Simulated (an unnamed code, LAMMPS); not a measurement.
# How settings change the result for amorphous 57SiO2-30PbO-13Na2O (mol %) (62 atoms)

One fixed geometry of amorphous 57SiO2-30PbO-13Na2O (mol %) (62 atoms) is solved on a ladder of settings. A setting counts as converged where the r.m.s. difference of forces stays under 1 % of the r.m.s. force.

Calculated with the unnamed code; Kohn-Sham DFT, PBE, PAW (set soft_2), plane waves.

This is a report of a sequence of runs, with most program output left out.

### 1. The starting structure

The cell holds 62 atoms: 13 Si, 7 Pb, 6 Na and 36 O. Cell: a = 9.754 Å, b = 9.754 Å, c = 9.754 Å, α = 90.0°, β = 90.0°, γ = 90.0°. 62 atoms (13 Si, 7 Sr, 6 Na, 36 O) placed at random at 3.1 g/cm³, melted at 5000 K for 10 ps at fixed volume with the Morse and Coulomb pair potential with partial charges (Pedone, Malavasi, Menziani, Cormack and Segre, J. Phys. Chem. B 110, 11780 (2006)). Quenched from 5000 K to 300 K at 10 K/ps and fixed volume, held 5 ps, then minimised at fixed cell. Then Sr was replaced by Pb and the cell scaled by 1.008 (the potential has no terms for the new elements, so the cell is a start for a DFT relaxation).

Limits known from the start: The quench rate of 10 K/ps is many orders above laboratory rates, so the cell is likely richer in defects and strain than a real sample. The network of bonds at the start is that of the classical potential that made the cell, and needn't be the one that DFT or experiment would give. No spin–orbit coupling is included, so levels derived from the heavy atoms are approximate.

### 2. Making the structure

A classical potential supplies the starting structure, since it reaches far longer times than DFT.

This step: classical MD, Morse and Coulomb pair potential with partial charges (Pedone, Malavasi, Menziani, Cormack and Segre, J. Phys. Chem. B 110, 11780 (2006)) (LAMMPS 22 Jul 2025 - Update 4).

Contents of in.lmp:

```
# melt-quench of Si13Sr7Na6O36
units metal
atom_style charge
boundary p p p
region box block 0 9.6761 0 9.6761 0 9.6761
create_box 4 box
mass 1 28.0850   # Si
mass 2 87.6200   # Sr
mass 3 22.9898   # Na
mass 4 15.9990   # O
create_atoms 1 random 13 101555 NULL overlap 1.5 maxtry 2000
create_atoms 2 random 7 101562 NULL overlap 1.5 maxtry 2000
create_atoms 3 random 6 101569 NULL overlap 1.5 maxtry 2000
create_atoms 4 random 36 101576 NULL overlap 1.5 maxtry 2000
pair_style hybrid/overlay pedone 5.5 coul/long 8.0
pair_coeff * * coul/long
pair_coeff 1 4 pedone 0.340554 2.006700 2.100000 1   # Si-O
pair_coeff 2 4 pedone 0.019623 1.886000 3.328330 3   # Sr-O
pair_coeff 3 4 pedone 0.023363 1.763867 3.006315 5   # Na-O
pair_coeff 4 4 pedone 0.042395 1.379316 3.618701 22   # O-O
set type 1 charge 2.4
set type 2 charge 1.2
set type 3 charge 0.6
set type 4 charge -1.2
kspace_style pppm 1.0e-4
neigh_modify delay 0 every 1 check yes
thermo_style custom step time temp pe press density
thermo_modify norm yes
timestep 0.002
thermo 100
min_style cg
minimize 1e-4 1e-4 200 2000
reset_timestep 0
velocity all create 5000 101556 mom yes dist gaussian
# [... 14 lines left out ...]
thermo 1250
fix md all nvt temp 300 300 0.2
run 2500 post no
unfix md
thermo 100
min_style cg
minimize 0 1e-3 2000 20000
write_dump all custom glass.dump id type xs ys zs modify sort id
```

Command:

```
$ lmp -in in.lmp -log none -nocite
```

### 3. Plane-wave single point

This run is the reference for what follows, at a cutoff of 420 eV.

Contents of input.yaml:

```yaml
crystal:
  lattice:
    - [9.75351, 0.0, 0.0]
    - [0.0, 9.75351, 0.0]
    - [0.0, 0.0, 9.75351]
  atoms:
    - { symbol: Si, position: [0.89185, 0.45656, 0.16399] }
    - { symbol: Si, position: [0.55877, 0.15441, 0.90794] }
    - { symbol: Si, position: [0.66735, 0.31463, 0.3252] }
    - { symbol: Si, position: [0.38856, 0.91328, 0.45862] }
    - { symbol: Si, position: [0.38348, 0.91582, 0.78276] }
    - { symbol: Si, position: [0.92011, 0.80341, 0.80351] }
    - { symbol: Si, position: [0.04708, 0.71822, 0.09578] }
    - { symbol: Si, position: [0.14886, 0.40489, 0.5637] }
[... 50 atom lines left out ...]
    - { symbol: O, position: [0.74452, 0.43797, 0.2417] }
    - { symbol: O, position: [0.89849, 0.09226, 0.06264] }
    - { symbol: O, position: [0.9069, 0.95533, 0.75256] }
    - { symbol: O, position: [0.7653, 0.72895, 0.80161] }
kpoints:
  mp_grid: { grid: [2, 2, 2] }
hamiltonian:
  xc: pbe
scf:
  occupations: { method: gaussian, width: 0.025 }
output:
  forces: true
  stress: true
  populations: true
  dos:
    method: { smearing: { sigma: 0.15 } }
    de: 0.1
    projected: { site_lists: { Na: [Na], O: [O], Pb: [Pb], Si: [Si] } }
  eigenvalues: true
  write_density: true
  write_potential: true
  volumetric_format: npy
  elf: true
```

Command:

```
$ dft run input.yaml --threads 4 --pin off --max-ram 8192MiB --backend cpu --events-out ev --progress --plain --runs-dir out
```

Wall time 52 s (4 threads of AMD EPYC 9R14 (Zen 4), shared host); peak memory 5.5 GiB.

The run gave:

```
free energy                                      : -121001.9271 eV
free energy per atom                             : -1951.6440 eV/atom
SCF cycles                                       : 10
pressure                                         : 2.829 GPa
r.m.s. force component                           : 0.8575 eV/Å
longest force                                    : 3.238 eV/Å
Fermi energy                                     : 5.911 eV
gap (highest filled to lowest empty level) : 2.061 eV
spilling of the projection                       : 0.008733
```

The r.m.s. force component of 0.86 eV/Å and the pressure of 2.8 GPa set the scale for the differences below.

### 4. Cutoff 500 eV

A higher cutoff tests whether the basis of the reference is converged. It goes from 420 to 500 eV.

input.yaml, the sections that differ from step 3:

```yaml
output:
  forces: true
  stress: true
  populations: true
  dos:
    method: { smearing: { sigma: 0.08 } }
    de: 0.1
    projected: { site_lists: { Na: [Na], O: [O], Pb: [Pb], Si: [Si] } }
  eigenvalues: true
basis:
  ecutwfc: "500 eV"
# crystal, kpoints, hamiltonian, scf: as in step 3
```

Elapsed: 54 s, on 4 threads; peak memory 6.5 GiB.

Forces differ from the reference by 0.34 meV/Å r.m.s., 0.040 % of their size, well within a tolerance of 1 %; the energy by -3.0 meV/atom.

### 5. K-mesh 3×3×3

Large cells are often run on few k-points; this run checks whether the reference had enough.

input.yaml: that of step 4 with these lines changed.

```diff
@@ -8,3 +8,3 @@
 kpoints:
-  mp_grid: { grid: [2, 2, 2] }
+  mp_grid: { grid: [3, 3, 3] }
 hamiltonian:
@@ -22,3 +22 @@
   eigenvalues: true
-basis:
-  ecutwfc: "500 eV"
```

The job ended after 2.2 min (4 threads; peak memory 5.9 GiB).

Forces differ from the reference by 0.057 meV/Å r.m.s., 0.0067 % of their size, well within a tolerance of 1 %; the gap by +0.0099 eV. It took 2.2 min and 10 cycles; the reference's time can't be set against it, since the two runs asked for unlike analyses.

### 6. Functional BLYP

BLYP pairs Becke exchange with LYP correlation, a common choice for molecules and liquids; it tends to underbind solids.

This step: Kohn-Sham DFT, BLYP, PAW (set soft_2), plane waves (unnamed code).

input.yaml, the sections that differ from step 5:

```yaml
kpoints:
  mp_grid: { grid: [2, 2, 2] }
hamiltonian:
  xc: blyp
output:
  forces: true
  stress: true
  populations: true
  dos:
    method: { smearing: { sigma: 0.15 } }
    de: 0.1
    projected: { site_lists: { Na: [Na], O: [O], Pb: [Pb], Si: [Si] } }
  eigenvalues: true
# crystal, scf: as in step 5
```

Wall time 45 s (4 threads); peak memory 5.5 GiB; 2.9 min of CPU time.

Forces differ from the reference by 39 meV/Å r.m.s., 4.6 % of their size; the pressure by +1.7 GPa and the gap by +0.0086 eV.

### 7. Γ point alone

Γ alone is the cheapest sampling; it is sound only if the cell is large enough.

This step: Kohn-Sham DFT, PBE, PAW (set soft_2), plane waves (unnamed code).

input.yaml, the sections that differ from step 6:

```yaml
kpoints:
  mp_grid: { grid: [1, 1, 1] }
hamiltonian:
  xc: pbe
output:
  forces: true
  stress: true
  populations: true
  dos:
    method: { smearing: { sigma: 0.1 } }
    de: 0.1
    projected: { site_lists: { Na: [Na], O: [O], Pb: [Pb], Si: [Si] } }
  eigenvalues: true
# crystal, scf: as in step 6
```

It took 6.3 s on 4 threads; peak memory 1.3 GiB.

Forces differ from the reference by 13 meV/Å r.m.s., 1.6 % of their size, over a tolerance of 1 %; the energy by -0.24 meV/atom and the gap by +0.043 eV. The setting is coarser than the default on purpose.

### 8. All settings compared

Each row is set against the plane-wave reference (Kohn-Sham DFT, PBE, PAW (set soft_2), plane waves; r.m.s. force component 0.857 eV/Å). Energies are set beside the reference only for runs with its functional, potentials and electron count. The program adds a Pulay correction for the finite basis to its stress, so pressure follows the cutoff otherwise than in a code without one. Times are for 4 threads of AMD EPYC 9R14 (Zen 4), shared host. The reference's time includes ELF and grids, which some other runs skip.

```csv
run,"Δ force, r.m.s. (meV/Å)",share of r.m.s. force (%),Δ energy (meV/atom),Δ pressure (GPa),Δ gap (eV),cycles,time,host memory (GiB)
reference,-,-,-,-,-,10,52 s,5.5
cutoff 500 eV,0.344,0.0401,-3.02,0.01,3.0e-4,10,54 s,6.5
k-mesh 3×3×3,0.057,0.0067,0.0193,-4.0e-4,0.0099,10,2.2 min,5.9
functional BLYP,39.4,4.59,-,1.74,0.0086,11,45 s,5.5
Γ point alone,13.3,1.55,-0.241,-0.0072,0.0429,10,6.3 s,1.3
```

### 9. What the reference run shows

With the settings judged, the reference run is read for its physics.

Length of the force by element:

| element | coordination | atoms | mean length of the force (eV/Å) | spread | least | most |
| --- | --- | --- | --- | --- | --- | --- |
| Na | all | 6 | 0.479 | 0.234 | 0.155 | 0.779 |
| O | all | 36 | 1.54 | 0.639 | 0.378 | 3.24 |
| Pb | all | 7 | 0.909 | 0.191 | 0.583 | 1.12 |
| Si | all | 13 | 1.44 | 0.412 | 0.714 | 2.13 |

Löwdin charges by element (they lack the spilled electrons, 0.059 e an atom on average):

```csv
element,coordination,atoms,mean charge (e),spread,least,most
Na,all,6,0.771,0.0137,0.751,0.787
O,all,36,-0.839,0.0422,-0.927,-0.768
Pb,all,7,1.05,0.055,0.961,1.13
Si,all,13,1.68,0.0365,1.63,1.76
```

Density of states as counts of states in windows of 1 eV (from the Fermi level), total and the larger projections:

| from (eV) | to (eV) | total | O p | Pb p | Si p | Pb s |
| --- | --- | --- | --- | --- | --- | --- |
| -14 | -12 | 0.0 | 0.0 | 0.0 | 0.0 | 0.0 |
| -12 | -11 | 1.4 | 0.9 | 0.0 | 0.1 | 0.0 |
| -11 | -10 | 3.7 | 2.4 | 0.0 | 0.2 | 0.0 |
| -10 | -9 | 8.6 | 5.4 | 0.0 | 0.7 | 0.8 |
| -9 | -8 | 18.1 | 8.2 | 0.2 | 1.4 | 6.8 |
| -8 | -7 | 15.5 | 10.1 | 0.1 | 2.3 | 2.3 |
| -7 | -6 | 6.0 | 4.5 | 0.3 | 0.7 | 0.1 |
| -6 | -5 | 32.1 | 25.0 | 1.3 | 2.9 | 0.4 |
| -5 | -4 | 35.8 | 30.1 | 1.5 | 1.7 | 0.5 |
| -4 | -3 | 41.1 | 36.5 | 1.5 | 0.9 | 0.6 |
| -3 | -2 | 41.1 | 37.5 | 1.0 | 0.7 | 0.7 |
| -2 | -1 | 25.9 | 23.4 | 0.4 | 0.3 | 1.0 |
| -1 | 0 | 0.7 | 0.6 | 0.0 | 0.0 | 0.1 |
| 0 | 1 | 0.8 | 0.1 | 0.6 | 0.0 | 0.0 |
| 1 | 2 | 5.4 | 0.7 | 4.0 | 0.1 | 0.0 |
| 2 | 3 | 12.7 | 1.5 | 9.0 | 0.2 | 0.1 |
| 3 | 4 | 12.8 | 1.6 | 8.5 | 0.3 | 0.1 |
| 4 | 5 | 12.3 | 1.6 | 8.3 | 0.5 | 0.1 |

Between -26 and -14 eV lie 178 more states.

The levels nearest the highest filled one (over half full), pooled over k-points and spins:

```csv
level less the highest filled one (eV),occupation
-0.018,2
-0.0155,2
-0.0148,2
-0.0105,2
-0.0053,2
0,2
2.06,0
2.08,0
2.09,0
2.09,0
2.09,0
2.10,0
```

Valence density in the bc plane at fractional x = 0.652, with atoms of Si and Pb and Na and O within 0.2 Å of it. It is the smooth field of the valence electrons, not physical close to the nuclei.

Ten steps, logarithmic in the rise over the least value, from '_' (0 e/Å³) to '@' (17 e/Å³), each cell a mean:
```
**##**==::..______..--++####**--..____..==##**--....--
------::::::........--**%%%%##==::______......______..
......::::--==--::..--++####**==..____________________
____..::--**##**--::::--++++==::..__........__________
______..==##%%##==::....::::::........::::....________
______..--++**++--..______....::::::::::::::..________
________..::--::..________..--------::....::....______
____________....__________::--====--::..::----::..____
__________________________..::----::::::==++++==::..__
______________..____________..........::++####**--..__
....________........__________________::==####**--....
......____..::----::..________________..::==++==::....
......____..------::..______________......::::....__..
....______..::----::..__________..::----::..__________
__________..::::::::....______..::==****==::..________
________....::............____..==**####**--..________
______::------::....::::........==**####**--..________
____..--++++==--::::::::::......::==****==::..........
....::==****==::....::::::..____..::----::............
......--====--..____........______......______........
........::::..____________________..______________....
------::..______________________....____..----..____..
++**++--..____________..............__::**%%%%==....--
##%%##==::__________..--====--::..____::##@@@@**....==
```
Columns run along b (9.8 Å), rows up along c (9.8 Å). Atoms in or near the plane, at fractional coordinates: Si at (0.31, 0.33), Pb at (0.48, 0.92), Pb at (0.69, 0.32), Na at (0.80, 0.02), O at (0.05, 0.01), O at (0.82, 0.58), O at (0.23, 0.81).

Electrostatic potential energy in the bc plane at fractional x = 0.652, with atoms of Si and Pb and Na and O within 0.2 Å of it. With pseudopotentials it is smooth inside the atoms' cores, unlike the true potential.

Values in eV, 13 rows by 16 columns, each cell a mean:
```
-11 -11  -1   3   7   4 -23 -28 -32  -8   6   4 -11  -9   6   8
  9   4  -2 -12  -4   5 -17 -30 -30  -5   7   7   7   8   9  10
 10   9   2 -34 -25   7   5  -2   1   6   3  -6  -1   7  10  10
 10  10   9   3   4   9   8   9   7   3 -13 -39 -30   2  10  10
  8   8   8   8   7   7   8   9   8   3  -4 -24 -23 -11   8  10
  5   6   7   8   7   8   8   9  10  10   9   7 -22 -35   1   8
  3   5   8   8   5   7   9   9   9   9   8   8   6   3   9   6
  7   8   9   6  -6 -10   2   8   8   3 -13 -19  -3   8   9   8
 10  10   9  -1 -35 -40 -14   6   7  -8 -32 -27 -26   4   9  10
  9   9  -8 -14 -16 -22  -2   8   8   0 -25 -29 -13   6  10  10
  5   4  -3  -4   7   6   8  10  10   9   5   3   5   8  10   9
  1   2   8  10  10  10   9   8   9  10  10   6  -1   0   7   7
-31 -25   6   8   9   8   1 -12  -7   6   8   0 -36 -32   3   4
```
Columns run along b (9.8 Å; values clipped at the 3rd and 97th percentile), rows up along c (9.8 Å). Atoms in or near the plane, at fractional coordinates: Si at (0.31, 0.33), Pb at (0.48, 0.92), Pb at (0.69, 0.32), Na at (0.80, 0.02), O at (0.05, 0.01), O at (0.82, 0.58), O at (0.23, 0.81).

Mean Löwdin charges: Na +0.77, O -0.84, Pb +1.05, Si +1.68 e (they miss 0.87 % of the electrons, so they add up to more than the cell's charge). The largest share in the top eV of filled states is O p (92 % of the projected weight), and in the lowest eV of empty states Pb p (76 % of the projected weight).

### 10. Distances and neighbours

These statistics describe the geometry on which the runs were made.

Density 4.53 g/cm³, 14.97 Å³ an atom.

g(r), total and by pair (bins of 0.2 Å):

```csv
r (Å),total,O-O,O-Si,O-Pb,O-Na,Si-Si,Si-Pb
1.50,1.25,0.00,5.15,0.00,0.00,0.00,0.00
1.70,2.57,0.00,10.57,0.00,0.00,0.00,0.00
1.90,0.00,0.00,0.00,0.00,0.00,0.00,0.00
2.10,0.04,0.00,0.00,0.00,0.36,0.00,0.00
2.30,0.33,0.00,0.00,0.00,2.89,0.00,0.00
2.50,1.31,1.47,0.00,3.41,3.33,0.00,0.00
2.70,2.17,4.83,0.00,3.30,0.95,0.00,0.00
2.90,0.48,0.33,0.09,1.41,1.01,0.49,0.00
3.10,0.73,0.29,0.08,0.45,0.35,5.85,0.81
3.30,1.08,1.21,0.79,0.53,0.47,1.25,1.87
3.50,0.97,1.03,1.02,0.35,0.42,0.00,1.96
3.70,1.27,1.05,1.39,0.87,1.25,0.00,2.95
3.90,0.85,0.45,1.40,0.58,0.89,0.85,1.86
4.10,1.13,0.78,1.69,0.61,1.53,0.53,1.71
4.30,0.99,0.71,1.59,0.86,1.21,1.20,0.67
4.50,0.84,0.76,0.86,1.52,0.68,0.65,0.40
4.70,1.02,0.80,1.03,1.58,1.22,0.60,0.73
```

Local excerpt of 11 atoms (numbers count through the whole input) about O38, which bears the longest force; x, y, z are measured from there.

```
atom      x      y      z  distance (Å)  Löwdin charge (e)     Fx     Fy  Fz (eV/Å)
 O38   0.00   0.00   0.00          0.00              -0.82   0.65   1.72      -2.67
 Si9  -0.23  -0.92   1.22          1.55               1.64  -0.11   0.93       0.58
Pb17   1.25   2.01  -0.76          2.48               1.11  -0.70  -0.85       0.19
 O32  -1.46  -0.21   2.13          2.59              -0.82   0.19  -0.42       1.14
 O62   1.10  -0.86   2.19          2.60              -0.83   0.30  -0.45       1.39
 O47  -0.67  -2.43   1.00          2.71              -0.90  -0.39  -1.79      -0.30
Pb16   0.18  -1.22  -2.48          2.77               1.02   0.36   0.67       0.77
 O48  -2.22  -0.47  -1.80          2.90              -0.92   0.70  -1.41      -1.06
 O53   2.01  -1.98  -0.80          2.94              -0.88  -1.99  -0.51      -0.75
 O40  -1.57   2.16  -1.29          2.97              -0.86   1.19   1.66      -0.21
 Si4  -2.57   0.94  -1.15          2.97               1.65  -0.66  -0.36       1.32
```

### 11. Summary of results

* free energy per atom: -1951.6440 eV/atom
* pressure: 2.829 GPa
* r.m.s. force component: 0.8575 eV/Å
* gap (highest filled to lowest empty level): 2.061 eV
* wall time of the 5 DFT runs: 4.8 min

**Reading.** Tightening the reference moves its forces by 0.040 % with a cutoff of 500 eV and 0.0067 % with the k-mesh 3×3×3, within the tolerance. Of the other numerical variants, Γ point alone (1.6 %) lies over 1 %. The change to functional BLYP moves the forces by 39 meV/Å r.m.s. (4.6 %).

The highest filled and lowest empty levels differ by 2.06 eV (on the run's k-points); a semilocal functional narrows such gaps, while the missing spin–orbit coupling widens them for these heavy elements, so the errors pull opposite ways. In a disordered cell it changes from sample to sample, and tail or defect levels can set it.

**Limits.** The geometry was minimised with a classical potential after classical dynamics and isn't relaxed at this level: its force components are 0.86 eV/Å r.m.s. The pressure of 2.8 GPa belongs to a cell and atoms that aren't relaxed at this level.

[Logs are printed without paths, hosts, clocks, repeated set-up lines and the standing remarks that a program may print on its own settings, such as how far it seeks lower states.]

[Hosts, paths, dates, database ids (printed as entryN), source tags and the programs' standing remarks are cut or masked in the printed files.]
